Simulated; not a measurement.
**SiC (Moissanite 3C, F-43m): modes against biaxial strain in the (001) plane**

Wanted: the shifts of the zone-centre modes of SiC (Moissanite 3C, F-43m) with strain.

Method: DFT PBE, scalar-relativistic, plane waves, PAW; PAW set soft_1.

## (1) Set-up

It takes space group F-43m (No. 216, cubic). Conventional cell: a = 4.358 Å, b = 4.358 Å, c = 4.358 Å, α = 90.00°, β = 90.00°, γ = 90.00°. Nearest to C lie 4 Si at 1.89 Å. Nearest to Si lie 4 C at 1.89 Å. Farther neighbours are not listed.

## (2) Bringing the structure to rest

Harmonic phonons are second derivatives at a point where the forces vanish, and they are wanted at zero stress, so atoms and cell are relaxed first.

The input, input.yaml:

```yaml
crystal:
  lattice:
    - [0.0, 2.179, 2.179]
    - [2.179, 0.0, 2.179]
    - [2.179, 2.179, 0.0]
  atoms:
    - { symbol: C, position: [0.75, 0.75, 0.75] }
    - { symbol: Si, position: [0.0, 0.0, 0.0] }
kpoints:
  mp_grid: { grid: [10, 10, 10] }
hamiltonian:
  xc: pbe
  pseudopotentials: { kind: paw, paw: { folder: soft_1 } }
scf:
  occupations: { method: gaussian, width: 0.02 }
output:
  forces: true
  stress: true
  eigenvalues: true
  write_density: true
  write_potential: true
  elf: true
  volumetric_format: npy
relax:
  adjacent_minimum: "off"
  f_tol: 0.005
  max_steps: 80
  cell: { stress_tol: 0.05 }
```

Launch:

```sh
$ dft run input.yaml --threads 4 --pin off --max-ram 10240MiB --backend cpu --events-out ev --progress --plain --runs-dir out
```

Numbers of over 12 decimals in the logs are rounded to 6 here.

The log of the run:

```text
Engine: dft, aarch64-unknown-linux-gnu
Pseudopotentials: kind: paw
Pseudopotential: C, paw, valence charge 4, recommended cutoff 420 eV (normal), soft_1/C.paw
Pseudopotential: Si, paw, valence charge 4, recommended cutoff 420 eV (normal), soft_1/Si.paw
Functional definition: PBE
  parameter kappa = 0.804
  parameter beta = 0.066725
  exchange = pbe_x(kappa = kappa, mu = beta*pi^2/3)
  correlation = pbe_c(beta = beta)
Crystal: 2 atoms, lattice volume = 20.692 Å³
Basis set: ecut = 420 eV, 411 PW (Γ), exchange–correlation on 48×48×48 points (8 copies of the dense FFT grid, shifted against one another)
Bands: 8, of which v1, the nominal top of the filled ones, is band 4 counted from 1 (3 counted from 0)
Symmetry: 24 space group operations
Space group: F-43m (ITA 216), of the structure as read, at distance tolerance 2.7e-5 Å
k-points: 47 of 1000 (time reversal used)
Non-local potential: C, projectors of the file, l = 0: 2, l = 1: 2, l = 2: 1
Non-local potential: Si, projectors of the file, l = 0: 2, l = 1: 2, l = 2: 1
PAW form: soft (Blöchl's): semilocal exchange-correlation on the pseudo side does not see the compensation charge
PAW one-centre angular grid: C, 110 points (default); XC on 64 Gauss nodes
PAW one-centre angular grid: Si, 110 points (default); XC on 64 Gauss nodes
Initial density: superposition of atomic densities (chi_scale 0.1, normalization cell, long waves kept (reshape's long-wave potential 0.00 eV rms))
Initial wavefunctions: pseudopotential atomic-orbital guess
Functional: x = pbe(κ = 0.804, μ = 0.219515), c = pbe(β = 0.066725)
SCF iter   1: F=—  HF=-888.656753 eV  |F-HF|=—  |Δ(HF+E_count)|=         —  Δρ=1.38e-1  dr2=4.84e0  ethr=3.10e-3  ⟨swp⟩=6.0  Hψ=3181  notcnv=0
preconditioner: auto → none  [insulator: Δε(μ)=3.270 eV  Ē_g=14.739 eV  σ=0.020 eV  W_gap=1.00  n_scr=0 (ndim 8)  ℏωp=23.1 eV  f_vac=0.000  D(μ)=0.00/eV (n_scr^D=0)  ε∞_Penn≈3.5]
SCF iter   2: F=—  HF=-887.238715 eV  |F-HF|=—  |Δ(HF+E_count)|=    1.42e0  Δρ=4.97e-2  dr2=3.19e-1  ethr=3.10e-3  ⟨swp⟩=3.1  Hψ=1302  notcnv=0
SCF iter   3: F=—  HF=-887.161680 eV  |F-HF|=—  |Δ(HF+E_count)|=   7.70e-2  Δρ=1.98e-2  dr2=4.20e-2  ethr=3.10e-3  ⟨swp⟩=2.3  Hψ=787  notcnv=0
SCF iter   4: F=—  HF=-887.159562 eV  |F-HF|=—  |Δ(HF+E_count)|=   2.12e-3  Δρ=1.40e-3  dr2=2.74e-4  ethr=5.25e-4  ⟨swp⟩=2.0  Hψ=564  notcnv=0
SCF iter   5: F=—  HF=-887.159681 eV  |F-HF|=—  |Δ(HF+E_count)|=   1.19e-4  Δρ=2.22e-4  dr2=3.36e-6  ethr=3.43e-6  ⟨swp⟩=2.4  Hψ=574  notcnv=0
SCF iter   6: F=—  HF=-887.159693 eV  |F-HF|=—  |Δ(HF+E_count)|=   1.25e-5  Δρ=5.46e-5  dr2=3.03e-7  ethr=1.25e-9  ⟨swp⟩=11.0  Hψ=2931  notcnv=0
SCF iter   7: F=-887.159693 eV  HF=-887.159693 eV  |F-HF|=7.30e-10  |Δ(HF+E_count)|=   8.11e-8  Δρ=6.55e-6  dr2=4.29e-9  ethr=1.25e-9  ⟨swp⟩=7.5  Hψ=1734  notcnv=0
SCF 1 converged in 7 iterations: F = -887.159693 eV  dr2 = 4.29e-9
  greatest PAW one-centre occupation: 0.647 electrons in one spin orbital (limit 2), on the C atom at site 0 (counted from 0), in its partial waves of l = 0
relax step   1: F+E_penalty+E_count = -887.15969326 eV  Δ(F+E_penalty+E_count) = +0.000e0 eV  max|allowed force component| = 3.146e-16 eV/Å  Δτ_max = 0.0000 Å  P = +3.272 GPa  Ω = 20.692 Å³  (7 SCF iters, dr2 threshold 1.00e-7 eV, accepted)
Crystal: 2 atoms, lattice volume = 20.854 Å³
Initial density: handed on by an earlier stage of this run
Initial wavefunctions: those handed on with the density
iter 1 solved again at ethr=1.21e-5 eV; its pass at ethr=3.10e-3 eV (dr2=9.65e-4 eV) is discarded
SCF iter   1: F=—  HF=-887.162253 eV  |F-HF|=—  |Δ(HF+E_count)|=         —  Δρ=1.89e-3  dr2=9.40e-4  ethr=1.21e-5  ⟨swp⟩=1.1  Hψ=3250  notcnv=0
preconditioner: auto → none  [insulator: Δε(μ)=1.343 eV  Ē_g=13.967 eV  σ=0.020 eV  W_gap=1.00  n_scr=0 (ndim 8)  ℏωp=23.0 eV  f_vac=0.000  D(μ)=0.00/eV (n_scr^D=0)  ε∞_Penn≈3.7]
SCF iter   2: F=—  HF=-887.161973 eV  |F-HF|=—  |Δ(HF+E_count)|=   2.80e-4  Δρ=5.00e-4  dr2=4.32e-5  ethr=1.17e-5  ⟨swp⟩=2.4  Hψ=721  notcnv=0
SCF iter   3: F=—  HF=-887.161968 eV  |F-HF|=—  |Δ(HF+E_count)|=   4.35e-6  Δρ=1.53e-4  dr2=4.21e-6  ethr=5.40e-7  ⟨swp⟩=2.6  Hψ=547  notcnv=0
SCF iter   4: F=-887.161968 eV  HF=-887.161968 eV  |F-HF|=2.44e-8  |Δ(HF+E_count)|=   4.93e-7  Δρ=1.81e-5  dr2=4.81e-8  ethr=2.50e-9  ⟨swp⟩=6.2  Hψ=2073  notcnv=0
SCF 2 converged in 4 iterations: F = -887.161968 eV  dr2 = 4.81e-8
  greatest PAW one-centre occupation: 0.646 electrons in one spin orbital (limit 2), on the C atom at site 0 (counted from 0), in its partial waves of l = 0
relax step   2: F+E_penalty+E_count = -887.16196797 eV  Δ(F+E_penalty+E_count) = -2.275e-3 eV  max|allowed force component| = 5.551e-17 eV/Å  Δτ_max = 0.0000 Å  P = +1.525 GPa  Ω = 20.854 Å³  energy of the carried Pulay correction = -1.437e-4 eV  (4 SCF iters, dr2 threshold 2.00e-7 eV, accepted)
Crystal: 2 atoms, lattice volume = 20.997 Å³
iter 1 solved again at ethr=9.33e-6 eV; its pass at ethr=3.10e-3 eV (dr2=7.47e-4 eV) is discarded
SCF iter   1: F=—  HF=-887.162752 eV  |F-HF|=—  |Δ(HF+E_count)|=         —  Δρ=1.65e-3  dr2=7.28e-4  ethr=9.33e-6  ⟨swp⟩=1.0  Hψ=3260  notcnv=0
preconditioner: auto → none  [insulator: Δε(μ)=1.353 eV  Ē_g=13.905 eV  σ=0.020 eV  W_gap=1.00  n_scr=0 (ndim 8)  ℏωp=22.9 eV  f_vac=0.000  D(μ)=0.00/eV (n_scr^D=0)  ε∞_Penn≈3.7]
SCF iter   2: F=—  HF=-887.162538 eV  |F-HF|=—  |Δ(HF+E_count)|=   2.14e-4  Δρ=4.49e-4  dr2=3.50e-5  ethr=9.09e-6  ⟨swp⟩=2.4  Hψ=715  notcnv=0
SCF iter   3: F=—  HF=-887.162535 eV  |F-HF|=—  |Δ(HF+E_count)|=   2.63e-6  Δρ=1.39e-4  dr2=3.51e-6  ethr=4.38e-7  ⟨swp⟩=2.6  Hψ=549  notcnv=0
SCF iter   4: F=-887.162535 eV  HF=-887.162535 eV  |F-HF|=2.34e-8  |Δ(HF+E_count)|=   3.00e-7  Δρ=1.70e-5  dr2=4.26e-8  ethr=2.50e-9  ⟨swp⟩=6.2  Hψ=2084  notcnv=0
SCF 3 converged in 4 iterations: F = -887.162535 eV  dr2 = 4.26e-8
  greatest PAW one-centre occupation: 0.645 electrons in one spin orbital (limit 2), on the C atom at site 0 (counted from 0), in its partial waves of l = 0
relax step   3: F+E_penalty+E_count = -887.16253503 eV  Δ(F+E_penalty+E_count) = -5.671e-4 eV  max|allowed force component| = 1.295e-16 eV/Å  Δτ_max = 0.0000 Å  P = +0.031 GPa  Ω = 20.997 Å³  energy of the carried Pulay correction = -2.702e-4 eV  (4 SCF iters, dr2 threshold 2.00e-7 eV, accepted)
[...]
relax step   4: F+E_penalty+E_count = -887.16283285 eV  Δ(F+E_penalty+E_count) = -2.978e-4 eV  max|allowed force component| = 1.804e-16 eV/Å  Δτ_max = 0.0000 Å  P = +0.055 GPa  Ω = 20.997 Å³  stress off target by 5.52e-2 GPa  SCF on the basis re-selected at this cell (its energy is not comparable with the rows above)  (5 SCF iters)
[...]
relax step   5: F+E_penalty+E_count = -887.16282910 eV  Δ(F+E_penalty+E_count) = +3.753e-6 eV  max|allowed force component| = 1.180e-16 eV/Å  Δτ_max = 0.0000 Å  P = +0.001 GPa  Ω = 21.003 Å³  energy of the carried Pulay correction = -4.688e-6 eV  (3 SCF iters, dr2 threshold 7.63e-9 eV, accepted)
iter 1 solved again at ethr=5.83e-8 eV; its pass at ethr=3.10e-3 eV (dr2=4.66e-6 eV) is discarded
SCF iter   1: F=—  HF=-887.162829 eV  |F-HF|=—  |Δ(HF+E_count)|=         —  Δρ=5.33e-6  dr2=4.74e-9  ethr=5.83e-8  ⟨swp⟩=3.1  Hψ=4416  notcnv=0
SCF iter   2: F=—  HF=-887.162838 eV  |F-HF|=—  |Δ(HF+E_count)|=   8.11e-6  Δρ=2.76e-6  dr2=1.09e-9  ethr=5.93e-11  ⟨swp⟩=2.1  Hψ=559  notcnv=0
SCF iter   3: F=—  HF=-887.162838 eV  |F-HF|=—  |Δ(HF+E_count)|=  1.70e-10  Δρ=1.39e-6  dr2=4.89e-10  ethr=1.36e-11  ⟨swp⟩=2.1  Hψ=532  notcnv=0
SCF iter   4: F=-887.162838 eV  HF=-887.162838 eV  |F-HF|=7.96e-12  |Δ(HF+E_count)|=  1.45e-10  Δρ=2.77e-7  dr2=1.53e-11  ethr=1.00e-12  ⟨swp⟩=4.2  Hψ=1677  notcnv=0
SCF 6 converged in 4 iterations: F = -887.162838 eV  dr2 = 1.53e-11
relax step   6: F+E_penalty+E_count = -887.16283760 eV  Δ(F+E_penalty+E_count) = -8.501e-6 eV  max|allowed force component| = 8.789e-17 eV/Å  Δτ_max = 0.0000 Å  P = +0.001 GPa  Ω = 21.003 Å³  stress off target by 1.14e-3 GPa  SCF on the basis re-selected at this cell (its energy is not comparable with the rows above)  (4 SCF iters)
basis re-selected at this cell: Δ(F+E_penalty+E_count) = -8.501e-6 eV, ΔP = +0.000 GPa vs the last step (what re-selecting the basis moved, of the pressure what is left beyond the Pulay correction that the steps carried, after the strain that the cell walked since its last selection, with what the two solves' SCF thresholds leave and, on support functions, any second-order correction that the steps lacked; it is no m [...]
SCF converged after 4 iterations
Free energy (F): -887.162838 eV
Harris-Foulkes:  -887.162838 eV  (|F-HF|=7.96e-12)
Internal energy: -887.162838 eV  (E = F + TS)
E sigma→0 (E₀):  -887.162838 eV
Fermi energy:    9.981344 eV
--- Per-component energies (eV) ---
  E_band       = 27.497606
  E_kinetic    = 132.563045
  E_local      = -96.369043  (includes V_loc(G=0)·N_el)
  E_nonlocal   = 45.009399
  E_hartree    = 31.978308
  E_xc         = -105.399903
  E_vxc        = -108.346402  (∫ρ·V_xc dr)
  E_paw        = -611.572753  (= ΣΔE_a)
  E_vpaw       = -9.316084  (= ΣTr[D̂ρ^β])
  E_aug_tail   = 0.000052  (compensation charges beyond the density's cutoff)
  E_ewald      = -283.371943
  E_smearing   = -0.000000  (= −TS)
  E_closure    = 0.000000  (closes the sum)
  Σ components = -887.162838   (vs F -887.162838, Δ=0.00e0)
--- Forces (eV/Å), atoms counted from 1 ---
  atom   1  C     -0.00000000    -0.00000000    -0.00000000
  atom   2  Si    -0.00000000     0.00000000     0.00000000
  max |Σ_I F_I| component: 1.11e-16 eV/Å
--- Stress (GPa, compression-positive) ---
        0.001139      -0.000000       0.000000
        0.000000       0.001139       0.000000
       -0.000000       0.000000       0.001139
  P = ⅓ Tr σ = 0.0011 GPa (0.011 kbar)
--- Band table (eV; the first three rows and the last of 47) ---
  k-point 0: bands = ["-5.9964", "9.2947", "9.2947", "9.2947", "15.3264", "16.4980", "16.4980", "16.4980"]
  k-point 1: bands = ["-5.8034", "8.2871", "9.1611", "9.1611", "15.6157", "16.7384", "16.7384", "16.7471"]
  k-point 2: bands = ["-5.2332", "6.1807", "8.8547", "8.8547", "15.3547", "17.1000", "17.1000", "17.9233"]
  k-point 46: bands = ["-0.8480", "2.1822", "4.5583", "4.7739", "13.9591", "17.2504", "19.1903", "20.3615"]
--- Relaxed structure (4 steps of the walk, 4 accepted, 2 SCFs on fresh bases) ---
  F+E_penalty+E_count = -887.16283760 eV   max|allowed force component| = 8.789e-17 eV/Å   (the final SCF, on the basis selected at the relaxed cell)
  cell:  # Å, volume = 21.0028 Å³
    - [0, 2.189856, 2.189856]
    - [2.189856, 0, 2.189856]
    - [2.189856, 2.189856, 0]
  atoms:
    - { symbol: C, position: [0.75, 0.75, 0.75] }
    - { symbol: Si, position: [0, 0, 0] }
```

The job ended after 2.5 s (4 threads of Arm Neoverse V1, shared host; peak memory 0.28 GiB; 8.5 s of CPU time).

The steps of the relaxation:

| step | energy less that of the first step (eV) | largest force component (eV/Å) | pressure (GPa) | volume (Å³) |
| --- | --- | --- | --- | --- |
| 1 | 0.0000 | 0.0000 | 3.27 | 20.69 |
| 2 | -0.0023 | 0.0000 | 1.53 | 20.85 |
| 3 | -0.0028 | 0.0000 | 0.03 | 21.00 |
| 4* | -0.0031 | 0.0000 | 0.06 | 21.00 |
| 5 | -0.0031 | 0.0000 | 0.00 | 21.00 |
| 6* | -0.0031 | 0.0000 | 0.00 | 21.00 |

Relaxation steps marked * repeat the geometry before them on a plane-wave basis chosen anew for their cell, so energy and pressure can jump there.

The run keeps the 24 symmetry operations that it works with, so distortions that break them were not tested.

```
conventional cell, symmetrised  before  after  change
                         a (Å)   4.358  4.380  +0.5 %
                         b (Å)   4.358  4.380  +0.5 %
                         c (Å)   4.358  4.380  +0.5 %
              volume (Å³/atom)   10.35  10.50  +1.5 %
```

The relaxed structure:

```xyz
2
Lattice="0.0000 2.1899 2.1899 2.1899 0.0000 2.1899 2.1899 2.1899 0.0000" Properties=species:S:1:pos:R:3 pbc="T T T"
C     3.2848    3.2848    3.2848
Si    0.0000    0.0000    0.0000
```

This step gave:

| Item | Value |
| --- | --- |
| pressure | 0.001139 GPa |
| gap on the k-mesh | 1.373 eV |
| volume per atom | 10.50 Å³ |

Electrostatic potential energy in the ac plane of a cell with a along [110], b along [-110] and c along [001] of the cube at fractional y = 0.000, with atoms of C and Si within 0.2 Å of it. With pseudopotentials it is smooth inside the atoms' cores, unlike the true potential.

Ten even steps from '0' (-41 eV) to '9' (13 eV), each cell a mean:
```
53699863544899844
35899985346899864
78999998788999988
99999999999999999
99999999999999999
99999999999999999
99988899999988999
99842589999733799
99710179998400489
67720277667500576
34775773335766753
73689853753799735
```
Columns run along a (6.2 Å; values clipped at the 3rd and 97th percentile), rows up along c (4.4 Å), edges of the conventional cell, whose origin can differ from the input's. Atoms in or near the plane, at fractional coordinates: C at (0.75, 0.25), C at (0.25, 0.25), Si at (0.50, 0.00), Si at (0.00, 0.00).

ELF in the ac plane of a cell with a along [110], b along [-110] and c along [001] of the cube at fractional y = 0.000, with atoms of C and Si within 0.2 Å of it. It is the smooth field of the valence electrons, not physical close to the nuclei.

Ten even steps from '_' (0.02) to '@' (0.90), each cell a mean:
```
::::====--==--::::::--==----==--::
----::..__..::------::::....::----
----..______..--==--::..____..::--
....__________........________....
______......____________....______
____..==++==..________--++++::____
__..==##%%##==..____::**%%%%**::__
..--**##**##**--..::++##****##++::
--**%%==..++%%**--==####::::####==
==%%@@**--##@@%%==**@@%%====%%@@**
--%%@@@@##@@@@##--++@@@@%%%%@@@@++
--==%%%%##%%%%==----**%%####%%**--
```
Columns run along a (6.2 Å), rows up along c (4.4 Å), edges of the conventional cell, whose origin can differ from the input's. Atoms in or near the plane, at fractional coordinates: C at (0.75, 0.25), C at (0.25, 0.25), Si at (0.50, 0.00), Si at (0.00, 0.00).

Valence density in the ac plane of a cell with a along [110], b along [-110] and c along [001] of the cube at fractional y = 0.000, with atoms of C and Si within 0.2 Å of it. It is the smooth field of the valence electrons, not physical close to the nuclei.

Values in e/Å³, 7 rows by 16 columns, each cell a mean:
```
0.2 0.3 0.2 0.2 0.2 0.2 0.3 0.2 0.2 0.3 0.2 0.2 0.2 0.2 0.3 0.2
0.3 0.2 0.1 0.1 0.1 0.1 0.2 0.2 0.3 0.2 0.1 0.1 0.1 0.1 0.2 0.2
0.1 0.1 0.1 0.1 0.1 0.1 0.1 0.1 0.1 0.1 0.1 0.1 0.1 0.1 0.1 0.1
0.1 0.1 0.2 0.4 0.5 0.3 0.1 0.1 0.1 0.1 0.2 0.4 0.5 0.3 0.1 0.1
0.1 0.3 0.7 1.3 1.5 1.0 0.4 0.2 0.1 0.3 0.7 1.3 1.5 1.0 0.4 0.2
0.3 0.6 1.1 1.6 1.6 1.4 0.8 0.4 0.3 0.6 1.1 1.6 1.6 1.4 0.8 0.4
0.2 0.4 0.6 0.7 0.7 0.7 0.5 0.3 0.2 0.4 0.6 0.7 0.7 0.7 0.5 0.3
```
Columns run along a (6.2 Å), rows up along c (4.4 Å), edges of the conventional cell, whose origin can differ from the input's. Atoms in or near the plane, at fractional coordinates: C at (0.75, 0.25), C at (0.25, 0.25), Si at (0.50, 0.00), Si at (0.00, 0.00).

In this step the volume went from 10.35 to 10.50 Å³/atom.

## (3) Tight relaxation

Phonons need small forces and stress, so the relaxation is finished with tight tolerances on 12×12×12 k points.

input.yaml, the sections that differ from step 2:

```yaml
crystal:
  lattice:
    - [0.0, 2.1898563756, 2.1898563756]
    - [2.1898563756, 0.0, 2.1898563756]
    - [2.1898563756, 2.1898563756, 0.0]
  atoms:
    - { symbol: C, position: [0.75, 0.75, 0.75] }
    - { symbol: Si, position: [0.0, 0.0, 0.0] }
kpoints:
  mp_grid: { grid: [12, 12, 12] }
scf:
  occupations: { method: fixed }
relax:
  adjacent_minimum: "off"
  f_tol: 0.001
  max_steps: 60
  cell: { stress_tol: 0.01 }
# hamiltonian, output: as in step 2
```

The log of the run:

```text
[...]
Crystal: 2 atoms, lattice volume = 21.003 Å³
Basis set: ecut = 420 eV, 411 PW (Γ), exchange–correlation on 48×48×48 points (8 copies of the dense FFT grid, shifted against one another)
Bands: 8, of which v1, the nominal top of the filled ones, is band 4 counted from 1 (3 counted from 0)
Symmetry: 24 space group operations
[...]
k-points: 72 of 1728 (time reversal used)
[...]
P = ⅓ Tr σ = -0.0002 GPa (-0.002 kbar)
--- Band table (eV; the first three rows and the last of 72) ---
[...]
--- Relaxed structure (1 steps of the walk, 1 accepted, 1 SCFs on fresh bases) ---
[...]
cell:  # Å, volume = 21.0028 Å³
    - [0.0, 2.1898563756, 2.1898563756]
    - [2.1898563756, 0.0, 2.1898563756]
    - [2.1898563756, 2.1898563756, 0.0]
  atoms:
    - { symbol: C, position: [0.75, 0.75, 0.75] }
    - { symbol: Si, position: [0.0, 0.0, 0.0] }
[key lines of the parts left out:]
SCF converged after 5 iterations
Free energy (F): -887.162946 eV
Fermi energy:    9.294494 eV
```

The job ended after 1.3 s (4 threads; peak memory 0.28 GiB).

Little changed from the start: no atom moved by 0.005 Å and no cell edge by 0.1 %.

This step gave:

* pressure: -1.62e-4 GPa
* gap on the k-mesh: 1.374 eV

Valence density in the ac plane of a cell with a along [110], b along [-110] and c along [001] of the cube at fractional y = 0.000, with atoms of C and Si within 0.2 Å of it. It is the smooth field of the valence electrons, not physical close to the nuclei.

Values in e/Å³, 7 rows by 16 columns, each cell a mean:
```
0.2 0.3 0.2 0.2 0.2 0.2 0.3 0.2 0.2 0.3 0.2 0.2 0.2 0.2 0.3 0.2
0.3 0.2 0.1 0.1 0.1 0.1 0.2 0.2 0.3 0.2 0.1 0.1 0.1 0.1 0.2 0.2
0.1 0.1 0.1 0.1 0.1 0.1 0.1 0.1 0.1 0.1 0.1 0.1 0.1 0.1 0.1 0.1
0.1 0.1 0.2 0.4 0.5 0.3 0.1 0.1 0.1 0.1 0.2 0.4 0.5 0.3 0.1 0.1
0.1 0.3 0.7 1.3 1.5 1.0 0.4 0.2 0.1 0.3 0.7 1.3 1.5 1.0 0.4 0.2
0.3 0.6 1.1 1.6 1.6 1.4 0.8 0.4 0.3 0.6 1.1 1.6 1.6 1.4 0.8 0.4
0.2 0.4 0.6 0.7 0.7 0.7 0.5 0.3 0.2 0.4 0.6 0.7 0.7 0.7 0.5 0.3
```
Columns run along a (6.2 Å), rows up along c (4.4 Å), edges of the conventional cell, whose origin can differ from the input's. Atoms in or near the plane, at fractional coordinates: C at (0.75, 0.25), C at (0.25, 0.25), Si at (0.50, 0.00), Si at (0.00, 0.00).

ELF in the ac plane of a cell with a along [110], b along [-110] and c along [001] of the cube at fractional y = 0.000, with atoms of C and Si within 0.2 Å of it. It is the smooth field of the valence electrons, not physical close to the nuclei.

Values, 7 rows by 16 columns, each cell a mean:
```
0.30 0.26 0.33 0.29 0.26 0.33 0.29 0.27 0.30 0.26 0.33 0.29 0.26 0.33 0.29 0.27
0.34 0.28 0.15 0.06 0.05 0.11 0.23 0.32 0.34 0.28 0.15 0.06 0.05 0.11 0.23 0.32
0.09 0.07 0.08 0.14 0.15 0.10 0.07 0.08 0.09 0.07 0.08 0.14 0.15 0.10 0.07 0.08
0.03 0.11 0.35 0.59 0.63 0.47 0.20 0.05 0.03 0.11 0.35 0.59 0.63 0.47 0.20 0.05
0.18 0.44 0.65 0.53 0.46 0.64 0.56 0.27 0.18 0.44 0.65 0.53 0.46 0.64 0.56 0.27
0.44 0.78 0.84 0.50 0.34 0.75 0.85 0.59 0.44 0.78 0.84 0.50 0.34 0.75 0.85 0.59
0.35 0.58 0.82 0.77 0.73 0.82 0.72 0.41 0.35 0.58 0.82 0.77 0.73 0.82 0.72 0.41
```
Columns run along a (6.2 Å), rows up along c (4.4 Å), edges of the conventional cell, whose origin can differ from the input's. Atoms in or near the plane, at fractional coordinates: C at (0.75, 0.25), C at (0.25, 0.25), Si at (0.50, 0.00), Si at (0.00, 0.00).

Electrostatic potential energy in the ac plane of a cell with a along [110], b along [-110] and c along [001] of the cube at fractional y = 0.000, with atoms of C and Si within 0.2 Å of it. With pseudopotentials it is smooth inside the atoms' cores, unlike the true potential.

Ten even steps from '_' (-41 eV) to '@' (13 eV), each cell a mean:
```
++--**@@@@%%**--++====%%@@@@%%====
--++%%@@@@@@%%++--==**%%@@@@%%**==
##%%@@@@@@@@@@%%##%%%%@@@@@@@@%%%%
@@@@@@@@@@@@@@@@@@@@@@@@@@@@@@@@@@
@@@@@@@@@@@@@@@@@@@@@@@@@@@@@@@@@@
@@@@@@@@@@@@@@@@@@@@@@@@@@@@@@@@@@
@@@@@@%%%%%%@@@@@@@@@@@@%%%%@@@@@@
@@@@%%==::++%%@@@@@@@@##----##@@@@
@@@@##..__..##@@@@@@%%==____==%%@@
**####::__::####****##++____++##**
--==####++####------++##****##++--
##--**%%@@%%++--##++--##@@@@##--++
```
Columns run along a (6.2 Å; values clipped at the 3rd and 97th percentile), rows up along c (4.4 Å), edges of the conventional cell, whose origin can differ from the input's. Atoms in or near the plane, at fractional coordinates: C at (0.75, 0.25), C at (0.25, 0.25), Si at (0.50, 0.00), Si at (0.00, 0.00).

The forces vanish by symmetry and the pressure is 0.000 GPa, within the tolerances set. The cell now holds 10.50 Å³/atom.

(Part 1 of 3 ends here.)

[Logs are printed without paths, hosts, clocks, repeated set-up lines and the standing remarks that a program may print on its own settings, such as how far it seeks lower states.]

[Hosts, paths, dates, database ids (printed as entryN), source tags and the programs' standing remarks are cut or masked in the printed files.]
